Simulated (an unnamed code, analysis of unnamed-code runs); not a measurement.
# The substitutional impurity Cl_N in GaN (F-43m) at charge −1, part 2 of 2

How does the lattice of GaN (F-43m) respond to Cl_N at charge −1, and which states lie at the filling edge? The model is a cell of 54 host atoms with 1 N taken out and 1 Cl put in.

unnamed code; plane-wave PAW DFT, PBE; relaxation and single points of a defect supercell at fixed charge in a uniform background.

So far: The starting structure; Geometry, PBE.

## 2. Geometry, PBE (continued)

Level of this step: plane-wave PAW DFT, PBE; relaxation of all atoms of a defect supercell at fixed charge in a uniform background; PAW set soft_1 (unnamed code).

Step by step:

| step | energy less that of the first step (eV) | largest force component (eV/Å) |
| --- | --- | --- |
| 1 | 0.0000 | 5.8055 |
| 2 | -4.9102 | 2.4776 |
| 3 | -6.4967 | 1.1926 |
| 4 | -6.9299 | 0.7305 |
| 5 | -7.0805 | 0.8645 |
| 6 | -7.2776 | 0.3229 |
| 7 | -7.2537 | 0.3190 |
| 8 | -7.3145 | 0.0748 |
| 9 | -7.3156 | 0.0128 |
| 10 | -7.3156 | 0.0203 |
| 11 | -7.3157 | 0.0024 |

Relaxation step 7 was tried and not accepted.

The atoms that moved most (Å, from the sites as typed, ahead of the random displacement, the mean shift of all atoms taken out):

| atom | dx | dy | dz | length |
| --- | --- | --- | --- | --- |
| Ga27 | -0.375 | -0.375 | -0.375 | 0.650 |
| Ga45 | -0.202 | 0.224 | 0.224 | 0.376 |
| Ga29 | 0.224 | 0.224 | -0.202 | 0.376 |
| Ga33 | 0.224 | -0.202 | 0.224 | 0.375 |
| Cl28 | -0.053 | -0.053 | -0.053 | 0.092 |
| N10 | 0.073 | -0.025 | -0.025 | 0.081 |
| N26 | -0.025 | -0.025 | 0.073 | 0.081 |
| N22 | -0.025 | 0.072 | -0.025 | 0.081 |

The largest force component ends at 0.0024 eV/Å, within the tolerance of 0.01 eV/Å. The energy fell by 7.32 eV, counted from the randomly displaced start.

Neighbours of Cl28 at the end:

| atom | distance (Å) |
| --- | --- |
| Ga33 | 2.378 |
| Ga29 | 2.378 |
| Ga45 | 2.378 |
| Ga27 | 2.527 |
| N26 | 3.180 |
| N10 | 3.180 |
| N22 | 3.180 |
| N40 | 3.238 |
| N24 | 3.238 |
| N44 | 3.238 |
| N12 | 3.238 |
| N32 | 3.238 |
| N16 | 3.238 |

## 3. Single point on the relaxed structure

Defect states can disperse in a cell of this size, so the energy is taken again at a 2×2×2 shifted mesh, on the relaxed structure. This run also reports how far each state near the gap is spread, and the spin density at the nuclei.

The sampling is now a 2×2×2 shifted mesh.

The input, qm1_M1.point/input.yaml:

```yaml
crystal:
  checkpoint: "../qm1_M1.relax_smeared.run"
  host: checkpoint
total_charge: -1
basis:
  ecutwfc: 420
  xc_grid: 2
hamiltonian:
  xc: pbe
  pseudopotentials: { kind: paw, paw: { folder: soft_1 } }
kpoints:
  mp_grid: { grid: [2, 2, 2], shift: [0.5, 0.5, 0.5] }
magnetization:
  spin_polarized: true
  initial_magnetization: 1
  spin_locking: { lock_magnetization: hard }
scf:
  occupations: { method: fermi_dirac, width: 0.01 }
  max_iter: 80
output:
  forces: true
  eigenvalues: true
  charged_corrections:
    epsilon: 6.0
    static_epsilon: 10.56
    defect_position: [0.416667, 0.416667, 0.416667]
  eigenstates: { localisation: true }
  populations: true
  efg: {}
  band_densities: [{ bands: [v1, v1] }, { bands: [c1, c1] }]
  write_density: true
  write_potential: true
  volumetric_format: npy
checkpoint:
  read: "../qm1_M1.relax_smeared.run"
  write: "../qm1_M1.point.run"
  compress: false
  write_wavefunctions: false
  write_every: 100000
```

The run is started by

```console
$ dft run input.yaml --threads 4 --pin off --max-ram 11304MiB --backend cpu --events-out ev --progress --plain --runs-dir out
```

Numbers of over 12 decimals in the logs are rounded to 6 here.

The program printed:

```text
[...]
Warning: the atoms were moved onto the symmetric positions of the space group found under crystal.symmetry.tolerance 1.0e-5 (fractional; [...]
Warning: checkpoint.read: the run can stay near the saved state's solution: 38 site(s) moved relative to the saved geometry (max |Δs| = 8.506e-6 fractional); [...]
crystal.checkpoint: the structure is that of <dir>, a `relax` run, at its step 11: its result, under pbe at a charge of -1 e; 54 atoms read, 0 with a starting moment; crystal.structure_sha256 for this input is
[...]
Crystal: 54 atoms, lattice volume = 635.339 Å³
Basis set: ecut = 420 eV, 12387 PW (Γ), exchange–correlation on 144×144×144 points (8 copies of the dense FFT grid, shifted against one another)
Bands: 299, of which v1, the nominal top of the filled ones, is band 245 counted from 1 (244 counted from 0)
Symmetry: 2 space group operations
[...]
k-points: 3 of 8 (time reversal used)
[...]
Starting moments: Σ|m| = 1 μB on 54 of 54 sites; this step starts from the density that it was given
[...]
iter 1 solved again at ethr=1.46e-4 eV; its pass at ethr=3.10e-3 eV (dr2=7.16e-1 eV) is discarded
[...]
SCF iter  11: F=-113211.879932 eV  HF=-113211.879932 eV  |F-HF|=3.06e-10  |Δ(HF+E_count)|=   9.58e-9  Δρ=4.33e-7 (↑3.51e-7 ↓4.33e-7)  dr2=2.83e-9  dr2_m=2.92e-10  M=1.000 μB ∫|m|=1.020 μB  ethr=1.05e-11  ⟨swp⟩=7.0  Hψ=10261  notcnv=0
SCF 1 converged in 11 iterations: F = -113211.879932 eV  dr2 = 2.83e-9
[...]
SCF converged after 11 iterations
Stability checked in part: among states of this total moment the steps that led to this state did not find it unstable. No probe was made; neither looks for a lower state of another moment (fixed_total_moment; see scf.lower_state_search)
Magnetization: 1.0000 μB (245.0000 up, 244.0000 down)
Absolute magnetization: 1.0169 μB (∫|ρ↑−ρ↓|, with the PAW one-centre terms)
[...]
Per-site moments (μB) at R_I (Å): [(0.00170364, 0.812229), (0.010270, 0.813305), (0.00262157, 0.802960), [... 51 left out ...]
Free energy (F): -113211.879932 eV
[...]
Internal energy: -113211.879931 eV  (E = F + TS)
E sigma→0 (E₀):  -113211.879931 eV
Entropy (-TS):   -0.000001 eV (-0.000 meV/atom)
Fermi energy:    12.655943 (↑ 12.800352, ↓ 12.526182) eV
[...]
--- Forces (eV/Å), atoms counted from 1 ---
  atom   1  Ga     0.02567515     0.02485753     0.02567515
  atom   2  N     -0.06581986    -0.06603715    -0.06581986
  [... 9 atoms left out ...]
  atom  12  N     -0.06258470    -0.12688824     0.01810758
  [... 3 atoms left out ...]
  atom  16  N     -0.06289412     0.01819733    -0.12707412
  [... 10 atoms left out ...]
  atom  27  Ga    -0.18865324    -0.18824248    -0.18865324
  atom  28  Cl     0.02674960     0.02732264     0.02674960
  atom  29  Ga     0.04304768     0.04268832    -0.11821499
  [... 2 atoms left out ...]
  atom  32  N     -0.12707412     0.01819733    -0.06289412
  atom  33  Ga     0.04408866    -0.11776573     0.04408866
  [... 6 atoms left out ...]
  atom  40  N      0.01834020    -0.06174737    -0.12614012
  [... 3 atoms left out ...]
  atom  44  N      0.01810758    -0.12688824    -0.06258470
  atom  45  Ga    -0.11821499     0.04268832     0.04304768
  [... 9 atoms left out ...]
  max |Σ_I F_I| component: 5.71e-6 eV/Å
--- PAW observables at the nuclei: V_zz in 10²¹ V/m², potentials from the cell's mean, atoms counted from 1 ---
  [... 22 lines on atoms farther from the defect left out ...]
  atom  12  N  V_zz =    +1.112015   η = 0.4868   by run symmetry: allowed
            electrostatic potential = -517.772686 V   contact ρ = 1416.850714 e/Å³   contact ρ_s (e/Å³): all electrons +0.247966, valence +0.251879
  [... 6 lines on atoms farther from the defect left out ...]
  atom  16  N  V_zz =    +1.111265   η = 0.4866   by run symmetry: allowed
[...]
atom  27  Ga V_zz =    +8.587255   η = 0.0000   by run symmetry: allowed
[...]
atom  28  Cl V_zz =    -2.267258   η = 0.0034   by run symmetry: allowed
[...]
atom  29  Ga V_zz =   +19.115548   η = 0.0535   by run symmetry: allowed
[...]
atom  32  N  V_zz =    +1.111265   η = 0.4866   by run symmetry: allowed
[...]
atom  33  Ga V_zz =   +19.108862   η = 0.0531   by run symmetry: allowed
[...]
atom  40  N  V_zz =    +1.112017   η = 0.4865   by run symmetry: allowed
[...]
atom  44  N  V_zz =    +1.112015   η = 0.4868   by run symmetry: allowed
[...]
atom  45  Ga V_zz =   +19.115548   η = 0.0535   by run symmetry: allowed
[...]
--- Charged-cell corrections in eV (Makov–Payne, q = -1.000 e, ε = 6.000 of the electrons, 10.560 with the ions) ---
[...]
E_corr1          = +0.403158  (monopole, q²α_M/2εL)
  F Makov-Payne    = n/a  (the rows are of the electrons' constant alone; dft place-levels tells what screens the charge)
[...]
--- Band table (eV; the first three rows and the last of 6) ---
[...]
[... further k-points left out ...]
--- Löwdin populations: 54 sites ---
  site symbol       q [e]    m [muB]
     0     Ga     12.2578     0.0132
     1      N      5.7665     0.0189
  [... 9 atoms left out ...]
    11      N      5.7668     0.0105
  [... 3 atoms left out ...]
    15      N      5.7668     0.0105
  [... 10 atoms left out ...]
    26     Ga     12.4504     0.1235
    27     Cl      6.9368     0.0074
    28     Ga     12.2945     0.0212
  [... 2 atoms left out ...]
    31      N      5.7668     0.0105
    32     Ga     12.2945     0.0212
  [... 6 atoms left out ...]
    39      N      5.7668     0.0105
  [... 3 atoms left out ...]
    43      N      5.7668     0.0105
    44     Ga     12.2945     0.0212
  [... 9 atoms left out ...]
  spilling = 0.001677 (of n_electrons = 489.000000)
--- Band densities, each state counted as filled ---
  window                                       electrons  max residual (eV)  cut levels
  bands: [v1, v1]                    1.000000 + 1.000000             3.5e-4           0
  bands: [c1, c1]                    1.000000 + 1.000000             3.3e-4           0
```

The job ended after 2.1 min (4 threads of Arm Neoverse V1, shared host; peak memory 3.9 GiB; 8.4 min of CPU time).

Reading the cycles: dr2 is the Hartree energy of the density residual (eV), the measure of convergence; HF is the Harris–Foulkes estimate of the energy, which meets the free energy F at convergence.

Under PBE at a 2×2×2 shifted mesh the largest force component on this structure is 0.39 eV/Å, so it isn't at rest in these settings.

From eigenstates.tsv, first k-point; energies on the run's zero. The participation number counts the atoms that a state is spread over, of 54; bands count from 0.

| spin | band | energy (eV) | occupation | participation | largest share on | share |
| --- | --- | --- | --- | --- | --- | --- |
| down | 238 | 8.685 | 1.00 | 30.2 | N4 | 0.06 |
| down | 239 | 8.891 | 1.00 | 34.1 | N22 | 0.06 |
| down | 240 | 8.892 | 1.00 | 34.1 | N10 | 0.05 |
| down | 241 | 9.312 | 1.00 | 30.6 | N14 | 0.05 |
| down | 242 | 9.312 | 1.00 | 30.6 | N6 | 0.05 |
| down | 243 | 11.549 | 1.00 | 51.1 | Ga27 | 0.03 |
| down | 244 | 12.647 | 0.00 | 19.4 | Ga27 | 0.17 |
| down | 245 | 13.197 | 0.00 | 49.2 | Ga29 | 0.04 |
| down | 246 | 13.324 | 0.00 | 33.6 | Ga29 | 0.07 |
| down | 247 | 13.324 | 0.00 | 33.6 | Ga33 | 0.09 |
| down | 248 | 13.554 | 0.00 | 40.5 | Cl28 | 0.05 |
| up | 239 | 8.874 | 1.00 | 34.2 | N22 | 0.05 |
| up | 240 | 8.874 | 1.00 | 34.2 | N10 | 0.05 |
| up | 241 | 9.294 | 1.00 | 30.7 | N14 | 0.05 |
| up | 242 | 9.294 | 1.00 | 30.7 | N6 | 0.05 |
| up | 243 | 11.470 | 1.00 | 48.7 | Ga27 | 0.05 |
| up | 244 | 12.399 | 1.00 | 19.0 | Ga27 | 0.17 |
| up | 245 | 13.142 | 0.00 | 48.4 | Ga29 | 0.04 |
| up | 246 | 13.259 | 0.00 | 33.4 | Ga29 | 0.07 |
| up | 247 | 13.259 | 0.00 | 33.4 | Ga33 | 0.09 |
| up | 248 | 13.483 | 0.00 | 40.6 | Cl28 | 0.05 |
| up | 249 | 13.703 | 0.00 | 50.7 | Ga27 | 0.04 |

Valence electrons by atom (Löwdin), nearest atoms first, with the excess over far atoms of the same element, which can also hold differences between inequivalent host sites (the log counts sites from 0):

| atom | distance from the centre (Å) | electrons | excess |
| --- | --- | --- | --- |
| Cl28 | 0.09 | 6.937 | - |
| Ga33 | 2.34 | 12.295 | 0.028 |
| Ga45 | 2.34 | 12.295 | 0.028 |
| Ga29 | 2.35 | 12.295 | 0.028 |
| Ga27 | 2.62 | 12.450 | 0.184 |
| N32 | 3.23 | 5.767 | 0.001 |
| N44 | 3.23 | 5.767 | 0.001 |
| N16 | 3.24 | 5.767 | 0.001 |

The atoms' spheres hold 0.38 of the 1 μB, none over 0.03 μB.

Isotropic hyperfine couplings from the contact spin densities (Fermi contact term with core polarisation, no dipolar part), the largest:

| atom | isotope | distance from the centre (Å) | contact spin density (e/Å³) | A (MHz) |
| --- | --- | --- | --- | --- |
| Ga27 | 69Ga | 2.62 | 2.43 | 388.0 |
| Ga41 | 69Ga | 3.79 | 0.522 | 83.2 |
| Ga17 | 69Ga | 3.79 | 0.522 | 83.2 |
| Ga49 | 69Ga | 3.78 | 0.522 | 83.2 |
| Ga47 | 69Ga | 3.79 | 0.485 | 77.3 |
| Ga35 | 69Ga | 3.79 | 0.485 | 77.3 |
| Ga51 | 69Ga | 3.79 | 0.485 | 77.3 |
| Ga53 | 69Ga | 5.90 | 0.440 | 70.2 |
| Ga29 | 69Ga | 2.35 | 0.398 | 63.4 |
| Ga45 | 69Ga | 2.34 | 0.398 | 63.4 |

Spin density in the ac plane at fractional y = 0.417, through the centre, with atoms of N and Cl within 0.45 Å of it.

Values in units of 1e-2 e/Å³, 13 rows by 16 columns, each cell a mean:
```
0.1 0.1 0.0 0.1 0.1 0.1 0.1 0.0 0.1 0.2 0.1 0.1 0.0 0.0 0.0 0.1
0.1 0.0 0.0 0.1 0.1 0.1 0.1 0.0 0.0 0.1 0.1 0.0 0.1 0.1 0.1 0.0
0.4 0.7 0.1 0.1 0.0 0.5 1.4 0.3 0.0 0.0 0.0 0.3 0.4 0.1 0.1 0.0
0.1 0.5 0.2 0.0 0.2 0.1 0.8 0.7 0.1 0.1 0.1 0.1 0.4 0.1 0.0 0.0
0.1 0.0 0.0 0.1 0.2 0.2 0.1 0.0 0.1 0.2 0.2 0.1 0.0 0.0 0.1 0.1
0.3 0.1 0.0 0.0 0.1 0.1 0.1 0.1 0.1 0.1 0.2 0.1 0.1 0.0 0.1 0.2
0.6 0.2 0.0 0.0 0.0 0.1 0.1 0.0 0.1 0.1 0.0 0.3 0.2 0.0 0.0 0.1
0.9 3.0 0.8 0.1 0.1 0.1 0.2 0.2 0.0 0.1 0.0 0.6 1.7 0.3 0.0 0.1
0.1 0.8 0.6 0.0 0.1 0.1 0.1 0.2 0.1 0.1 0.2 0.1 0.5 0.3 0.1 0.1
0.0 0.0 0.3 0.4 0.1 0.1 0.1 0.0 0.0 0.1 0.2 0.2 0.1 0.0 0.1 0.1
0.1 0.1 0.2 0.6 0.3 0.1 0.4 0.0 0.0 0.0 0.0 0.0 0.1 0.1 0.1 0.0
0.4 1.7 0.5 0.1 0.1 0.7 3.2 0.3 0.1 0.0 0.0 0.3 0.8 0.1 0.0 0.1
0.5 0.7 0.3 0.0 0.0 0.1 1.2 0.9 0.4 0.2 0.1 0.1 0.5 0.2 0.0 0.1
```
Columns run along a (9.6 Å), rows up along c (9.6 Å). Atoms in or near the plane, at fractional coordinates: N at (0.08, 0.08), N at (0.07, 0.42), N at (0.08, 0.75), N at (0.42, 0.07), Cl at (0.41, 0.41), N at (0.42, 0.75), N at (0.75, 0.08), N at (0.75, 0.42), N at (0.75, 0.75).

Electrostatic potential energy in the ac plane at fractional y = 0.417, through the centre, with atoms of N and Cl within 0.45 Å of it. With pseudopotentials it is smooth inside the atoms' cores, unlike the true potential.

Ten even steps from '0' (-39 eV) to '9' (13 eV), each cell a mean:
```
879999878879999879879999779
778999977779999977778999977
788999998889999998788999998
878999999878999999878999999
523799999622699999623799999
600278888610179999610179999
841158777751158878841158878
786578777787678778786578788
879999877789999879879999879
778999988889999977778999977
789999998889999998889999998
778999998667999999878999999
513799997212589999623699999
500289997211269999710179999
841269998521138988851058878
787688888863247877776578778
878998778898778887778999878
778998777899999987777899987
788999887899999999878899998
888999998889999999878999999
624799999734799999633799999
500289999710279999610179999
830158778840048878840058878
786578788786468788786578788
```
Columns run along a (9.6 Å; values clipped at the 3rd and 97th percentile), rows up along c (9.6 Å). Atoms in or near the plane, at fractional coordinates: N at (0.08, 0.08), N at (0.07, 0.42), N at (0.08, 0.75), N at (0.42, 0.07), Cl at (0.41, 0.41), N at (0.42, 0.75), N at (0.75, 0.08), N at (0.75, 0.42), N at (0.75, 0.75).

Valence density in the ac plane at fractional y = 0.417, through the centre, with atoms of N and Cl within 0.45 Å of it. It is the smooth field of the valence electrons, not physical close to the nuclei.

Values in e/Å³, 13 rows by 16 columns, each cell a mean:
```
0.7 0.3 0.3 0.3 0.6 0.8 0.4 0.3 0.3 0.4 1.0 0.5 0.3 0.3 0.3 0.9
0.6 0.4 0.1 0.1 0.2 0.5 0.5 0.2 0.1 0.1 0.4 0.6 0.3 0.1 0.1 0.3
1.8 2.3 0.7 0.2 0.3 1.1 2.5 1.3 0.2 0.1 0.6 2.3 1.8 0.4 0.1 0.4
1.2 2.8 1.8 0.5 0.5 0.8 2.3 2.5 0.7 0.4 0.5 1.8 2.9 1.2 0.4 0.4
0.7 0.5 0.5 0.3 0.4 0.4 0.4 0.5 0.4 0.6 1.1 0.5 0.6 0.5 0.4 1.1
0.6 0.3 0.1 0.1 0.2 0.3 0.2 0.1 0.1 0.2 0.5 0.5 0.2 0.1 0.1 0.4
1.6 1.5 0.3 0.1 0.3 1.1 1.2 0.6 0.1 0.1 0.5 1.6 1.0 0.2 0.1 0.4
1.8 3.2 1.5 0.2 0.2 1.1 1.2 1.4 0.6 0.2 0.4 2.2 3.1 1.1 0.3 0.4
0.7 1.0 0.9 0.4 0.3 0.4 1.0 1.3 0.7 0.3 0.4 0.7 1.2 0.9 0.5 0.8
0.6 0.3 0.2 0.3 0.4 0.3 0.2 0.2 0.2 0.2 0.4 0.6 0.3 0.2 0.2 0.5
0.9 0.6 0.2 0.1 0.3 0.6 0.7 0.2 0.1 0.1 0.4 0.9 0.5 0.1 0.1 0.3
2.0 2.9 1.0 0.2 0.2 1.0 2.8 1.9 0.4 0.2 0.6 2.5 2.5 0.7 0.2 0.4
0.9 2.1 1.6 0.5 0.6 0.7 1.7 2.3 0.9 0.5 0.6 1.2 2.2 1.2 0.5 0.7
```
Columns run along a (9.6 Å), rows up along c (9.6 Å). Atoms in or near the plane, at fractional coordinates: N at (0.08, 0.08), N at (0.07, 0.42), N at (0.08, 0.75), N at (0.42, 0.07), Cl at (0.41, 0.41), N at (0.42, 0.75), N at (0.75, 0.08), N at (0.75, 0.42), N at (0.75, 0.75).

From the caveats of place-levels on the PBE run of this state at a 2×2×2 shifted mesh, each cut to its opening words:

- charge −1 (1 μB): how wide its charge is, is not read beside other atoms or cores, and a band state would take no correction
- charge −1 (1 μB): a band-filling correction moves a carrier to the host's band edge, which changes its energy by -1.676 eV
- charge −1 (1 μB): the host's ions (past the first shell or, of a walk that freed a part, those that it held) aren't shown at rest: they stand up to 0.081 Å off their sites, 1.50 [...]
- charge −1 (1 μB): its moments are held at its close (magnetization.spin_locking), by a field of 0.009 eV a Bohr magneton, and its energy and levels are of the state that this [...]

## 4. Outcome

```
charge                                                                 : −1
total moment                                                           : 1.00 μB, locked in the input
energy gained in the first finished relaxation of this state as set up : 7.32 eV, from the randomly displaced start
largest displacement from the ideal sites                              : 0.65 Å
neighbours of Cl28                                                     : Ga 2.38, Ga 2.38, Ga 2.38, Ga 2.53, N 3.18, N 3.18, N 3.18, N 3.24, N 3.24, N 3.24, N 3.24, N 3.24, N 3.24 Å
move of Cl28 off its site                                              : 0.09 Å
states at the filling edge                                             : highest filled above lowest empty
```

What this shows: At charge −1 the cell relaxes by 7.32 eV from its start (a figure that depends in part on that start) in its first finished relaxation; after the last one (PBE) atoms stand up to 0.65 Å from the ideal sites. place-levels (PBE) holds charge −1 at 1 μB, and puts (0/−1) at 1.55 eV (with band filling) above the valence top, with a gap of 1.54 eV. The energy fell by 7.316 eV from the randomly displaced start; against the sites as typed, Ga27 ends farthest off, by 0.65 Å, once the mean shift is taken out. Against a neutral run at the same places, place-levels reads the difference in charge as wide (2.79 Å where it is widest against the cell, wide from 1.36 Å); the carrier so read can be that of either run. Under PBE at a 2×2×2 shifted mesh, the highest filled level lies above the lowest empty one, over k-points or spin channels, under a smearing of 0.01 eV. Under PBE at a 2×2×2 shifted mesh, the place-levels run that reads this state adds a band-filling term of -1.68 eV, which it does where it finds carriers beyond a band edge of the host. Under PBE the spin or a carrier reads as spread out; as far as it is, those hyperfine couplings shrink as the cell grows and aren't those of a centre alone. Keep in mind: PBE makes the gap too small and tends to spread out bound carriers; force components of up to 0.39 eV/Å remain in a run at the final settings.

[Logs are printed without paths, hosts, clocks, repeated set-up lines and the standing remarks that a program may print on its own settings, such as how far it seeks lower states.]

[Hosts, paths, dates, database ids (printed as entryN), source tags and the programs' standing remarks are cut or masked in the printed files.]

[A defect's name tells the site on which it was built; relaxed atoms can leave that site.]

[For some hosts the program warned that the k-mesh of the response run may be too coarse for force constants and the static dielectric constant; such warnings are not shown here.]
